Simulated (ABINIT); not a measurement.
# RbCl (Pm-3m): G0W0 in ABINIT against the bands in the screening, part 2 of 2

Aim: move the bands in the screening of a G0W0 run on RbCl (Pm-3m) over a wide range.

ABINIT 10.8.3; LDA and many-body steps on it, plane waves. Known limits of the many-body steps: not at the basis limit; no spin-orbit coupling; coarse k mesh.

So far. Step 2 (Screening, 2×2×2 mesh, 16 bands, screening to 106.1 eV): Local fields lower ε∞ by 10 %. On a Γ-centred mesh this coarse the value itself is usually too large, while a short band sum pulls it down. Step 3 (16 bands): The gap on the mesh goes from 4.52 eV to 7.60 eV, a correction of +3.08 eV.

## (5) 33 bands

This step: G0W0 on LDA, plane waves, norm-conserving pseudopotentials.

run.abi reads:

```
acell 3*1.0 Angstrom
rprim 
  3.935970510000 0.000000000000 0.000000000000
  0.000000000000 3.935970510000 0.000000000000
  0.000000000000 0.000000000000 3.935970510000
ntypat 2
znucl 37 17
natom 2
typat 1 2
xred 
  0.000000000000 0.000000000000 0.000000000000
  0.500000000000 0.500000000000 0.500000000000
pp_dirpath "pseudos"
pseudos "Rb.upf, Cl.upf"
ecut 24
ngkpt 2 2 2
nshiftk 1
shiftk 0 0 0
kptopt 1
chksymbreak 0
istwfk *1
occopt 1
irdwfk 1
optdriver 4
nband 33
gwcalctyp 0
ecutsigx 24
symsigma 1
nkptgw 2
kptgw 
  0.5000000000 0.5000000000 0.0000000000
  0.0000000000 0.0000000000 0.0000000000
bdgw 
  6 10
  6 11
ecuteps 3.9
irdscr 1
ppmodel 1
indata_prefix "in"
outdata_prefix "out"
tmpdata_prefix "tmp"
```

The run is started by

```bash
$ OMP_NUM_THREADS=1 mpirun -n 4 abinit run.abi > log
```

The program printed:

```text
.Version 10.8.3 of ABINIT. v10.8.2 released Aug 2026.

 Symmetries : space group Pm -3 m (#221); Bravais cP (primitive cubic)
[... echo of the input left out ...]
== DATASET  1 ==================================================================
-   mpi_nproc: 4, omp_nthreads: 1 (-1 if OMP is not activated)

--- !DatasetInfo
iteration_state: {dtset: 1, }
dimensions: {natom: 2, nkpt: 4, mband: 33, nsppol: 1, nspinor: 1, nspden: 1, mpw: 2360, }
cutoff_energies: {ecut:  24.0, pawecutdg:  -1.0, }
electrons: {nelect:   1.60000000E+01, charge:   0.00000000E+00, occopt:   1.00000000E+00, tsmear:   1.00000000E-02, }

 SIGMA: Calculation of the GW corrections

 Based on a program developped by R.W. Godby, V. Olevano, G. Onida, and L. Reining.
 Incorporated in ABINIT by V. Olevano, G.-M. Rignanese, and M. Torrent.
.Using double precision arithmetic ; gwpc =  8

[... cell and pseudopotentials left out ...]
--------------------------------------------------------------------------------

 ==== K-mesh for the wavefunctions ====
 Number of points in the irreducible wedge :     4
[... list of points left out ...]
 Together with 48 symmetry operations and time-reversal symmetry
 yields     8 points in the full Brillouin Zone.

 ==== Q-mesh for screening function ====
 Number of points in the irreducible wedge :     4
[... list of points left out ...]
 Together with 48 symmetry operations and time-reversal symmetry
 yields     8 points in the full Brillouin Zone.

 vcoul_init : cutoff-mode = AUXILIARY_FUNCTION
 q-points for optical limit:   1
     1)      0.000010    0.000020    0.000030
 setmesh: FFT mesh size selected  =    36x   36x   36
          total number of points  =        46656

 Number of electrons calculated from density =   16.0000; Expected =   16.0000
[...]
number of omega for Sigma on real axis              0
 max omega for Sigma on real axis  [eV]           0.00
 zcut for avoiding poles [eV]                     0.10

 EPSILON^-1 parameters (SCR file):
 dimension of the eps^-1 matrix on file            147
 dimension of the eps^-1 matrix used               147
 number of plane-waves for wavefunctions          2325
 number of bands                                    33
 number of q-points in IBZ                           4
 number of frequencies                               2
 number of real frequencies                          1
 number of imag frequencies                          1

 matrix elements of self-energy operator (all in [eV])

 Perturbative Calculation

--- !SelfEnergy_ee
iteration_state: {dtset: 1, }
kpoint     : [   0.500,    0.500,    0.000, ]
spin       : 1
KS_gap     :    5.838
QP_gap     :    8.759
Delta_QP_KS:    2.921
data: !SigmaeeData |
     Band     E0 <VxcDFT>   SigX SigC(E0)      Z dSigC/dE  Sig(E)    E-E0       E
        6  -1.325 -13.412 -17.767   2.875   0.802  -0.246 -14.599  -1.188  -2.512
        7  -1.325 -13.412 -17.767   2.875   0.802  -0.246 -14.599  -1.188  -2.512
        8  -0.461 -14.135 -18.527   2.962   0.803  -0.245 -15.284  -1.149  -1.609
[...]
--- !SelfEnergy_ee
iteration_state: {dtset: 1, }
kpoint     : [   0.000,    0.000,    0.000, ]
spin       : 1
KS_gap     :    4.620
QP_gap     :    7.351
Delta_QP_KS:    2.731
data: !SigmaeeData |
     Band     E0 <VxcDFT>   SigX SigC(E0)      Z dSigC/dE  Sig(E)    E-E0       E
[...]
10   5.467  -8.181  -3.334  -2.714   0.861  -0.161  -6.344   1.838   7.305
       11   5.467  -8.181  -3.334  -2.714   0.861  -0.161  -6.344   1.838   7.305

== END DATASET(S) ==============================================================
================================================================================

 -outvars: echo values of variables after computation  --------
           etotal      0.0000000000E+00
            nband          33
             nkpt           4
          spgroup         221
 [... the other variables as echoed above ...]

 Calculation completed.
```

Wall time 2.5 s (4 MPI ranks of Arm Neoverse V2, shared host); peak memory 0.11 GiB; 9.5 s of CPU time.

Numbers from this step:

- G0W0 gap on the points computed: 7.261 eV
- starting gap on the mesh: 4.524 eV
- k of the valence top: 0.5, 0.5, 0
- k of the conduction bottom: 0, 0, 0
- Z at the valence top: 0.803
- Z at the conduction bottom: 0.858
- least direct G0W0 gap on the computed points: 7.352 eV

Against the run before, the gap moves by −0.342 eV.

## (6) Screening, 2×2×2 mesh, 66 bands, screening to 106.1 eV

This step: RPA screening on LDA, plane waves, norm-conserving pseudopotentials.

Edit run.abi of step 5 so:

```diff
@@ -23,17 +23,8 @@
 irdwfk 1
-optdriver 4
-nband 33
-gwcalctyp 0
-ecutsigx 24
-symsigma 1
-nkptgw 2
-kptgw 
-  0.5000000000 0.5000000000 0.0000000000
-  0.0000000000 0.0000000000 0.0000000000
-bdgw 
-  6 10
-  6 11
+optdriver 3
+nband 66
 ecuteps 3.9
-irdscr 1
-ppmodel 1
+inclvkb 2
+awtr 1
+symchi 1
 indata_prefix "in"
```

The program printed:

```text
.Version 10.8.3 of ABINIT. v10.8.2 released Aug 2026.

 Symmetries : space group Pm -3 m (#221); Bravais cP (primitive cubic)
[... echo of the input left out ...]
== DATASET  1 ==================================================================
-   mpi_nproc: 4, omp_nthreads: 1 (-1 if OMP is not activated)

--- !DatasetInfo
iteration_state: {dtset: 1, }
dimensions: {natom: 2, nkpt: 4, mband: 66, nsppol: 1, nspinor: 1, nspden: 1, mpw: 2360, }
cutoff_energies: {ecut:  24.0, pawecutdg:  -1.0, }
[...]
--------------------------------------------------------------------------------
[... chi0 elements left out ...]
 For q-point:  0.000010 0.000020 0.000030
  dielectric constant =   3.1325
  dielectric constant without local fields =   3.6227

  Average fulfillment of the sum rule on Im[epsilon] for q-point    1 :     69.06  [%]
[... wings left out ...]
  q-point number  2        q = ( 0.500000, 0.000000, 0.000000) [r.l.u.]
--------------------------------------------------------------------------------
[... chi0 elements left out ...]
  Average fulfillment of the sum rule on Im[epsilon] for q-point    2 :     77.57  [%]

 [... 2 further q-points ...]
```

Elapsed: 2.6 s, on 4 MPI ranks; peak memory 0.1 GiB; 10 s of CPU time.

Numbers from this step:

| Property | Result |
| --- | --- |
| ε∞ with local fields, on this mesh, along the program's q direction | 3.132 |
| the same without local fields | 3.623 |
| plasma frequency | 19.02 eV |
| plane waves in the screening matrix | 147 |

## (7) 66 bands

This step: G0W0 on LDA, plane waves, norm-conserving pseudopotentials.

Edit run.abi of step 6 so:

```diff
@@ -23,8 +23,17 @@
 irdwfk 1
-optdriver 3
-nband 66
+optdriver 4
+nband 33
+gwcalctyp 0
+ecutsigx 24
+symsigma 1
+nkptgw 2
+kptgw 
+  0.5000000000 0.5000000000 0.0000000000
+  0.0000000000 0.0000000000 0.0000000000
+bdgw 
+  6 10
+  6 11
 ecuteps 3.9
-inclvkb 2
-awtr 1
-symchi 1
+irdscr 1
+ppmodel 1
 indata_prefix "in"
```

The program printed:

```text
.Version 10.8.3 of ABINIT. v10.8.2 released Aug 2026.

 Symmetries : space group Pm -3 m (#221); Bravais cP (primitive cubic)
[... echo of the input left out ...]
== DATASET  1 ==================================================================
-   mpi_nproc: 4, omp_nthreads: 1 (-1 if OMP is not activated)

--- !DatasetInfo
iteration_state: {dtset: 1, }
dimensions: {natom: 2, nkpt: 4, mband: 33, nsppol: 1, nspinor: 1, nspden: 1, mpw: 2360, }
cutoff_energies: {ecut:  24.0, pawecutdg:  -1.0, }
[...]
Band     E0 <VxcDFT>   SigX SigC(E0)      Z dSigC/dE  Sig(E)    E-E0       E
[...]
10   5.467  -8.181  -3.334  -2.804   0.861  -0.162  -6.423   1.758   7.225
       11   5.467  -8.181  -3.334  -2.804   0.861  -0.162  -6.423   1.758   7.225

== END DATASET(S) ==============================================================
================================================================================

 -outvars: echo values of variables after computation  --------
           etotal      0.0000000000E+00
            nband          33
             nkpt           4
          spgroup         221
 [... the other variables as echoed above ...]

 Calculation completed.
```

The job ended after 2.4 s (4 MPI ranks; peak memory 0.11 GiB; 9.5 s of CPU time).

This step gave:

```
G0W0 gap on the points computed              : 7.212 eV
starting gap on the mesh                     : 4.524 eV
k of the valence top                         : 0.5, 0.5, 0
k of the conduction bottom                   : 0, 0, 0
least direct G0W0 gap on the computed points : 7.302 eV
```

Against the run before, the gap moves by −0.049 eV.

## (8) Side by side

Times are wall times on 4 MPI ranks of Arm Neoverse V2, shared host, good to a factor of about two. A run's time includes the screening step that it read.

```tsv
run	mesh	bands	screening cutoff (eV)	DFT gap (eV)	gap on the mesh (eV)	direct (eV)	ε∞ used	time
16 bands	2×2×2	33	106.1	4.524	7.603	7.699	3.07	4.4 s
33 bands	2×2×2	33	106.1	4.524	7.261	7.352	3.13	4.7 s
66 bands	2×2×2	33	106.1	4.524	7.212	7.302	3.13	5 s
```

## (9) Summary of results

| Property | Result |
| --- | --- |
| 16 bands | 7.603 eV |
| 33 bands | 7.261 eV |
| 66 bands | 7.212 eV |
| known limits | not at the basis limit; no spin-orbit coupling; coarse k mesh |

**Reading.** The setting moved: bands in the screening. From 16 bands to 66 bands the gap moves by −0.39 eV. The last step still moves it by −0.049 eV. Bands and screening cutoff are coupled, so a series along one setting does not show full convergence. Bands and cutoff are finite, so the gap is not at the basis limit. The miss can reach some tenths of an eV and take either sign; the mesh is an error of its own. In the G0W0 runs levels were corrected at 2 k points alone, so a gap called «on the mesh» is the least over those, and an edge elsewhere would be missed. The 2×2×2 mesh is coarse for this cell, which bears on the long-range parts of exchange and screening. The many-body steps are scalar-relativistic: spin-orbit coupling is not in them.

[Paths, hosts, dates, memory and timing lines, banners, echoed tables and standing remarks are left out of the program output.]

[Logs are printed without paths, hosts, clocks, repeated set-up lines and the standing remarks that a program may print on its own settings, such as how far it seeks lower states.]

[Runs of the session that timed out or met a known fault of the program may be left out.]

[Hosts, paths, dates, database ids (printed as entryN), source tags and the programs' standing remarks are cut or masked in the printed files.]

[G0W0 gaps are taken among the corrected bands and points alone; a level outside them can change the order at an edge.]

[Where the unnamed code stands beside ABINIT at settings called matched, ABINIT's density can come from a denser mesh and the files from another edition; pairs whose starting gaps differed by over 0.03 eV were left out, so agreement reads better than it is.]
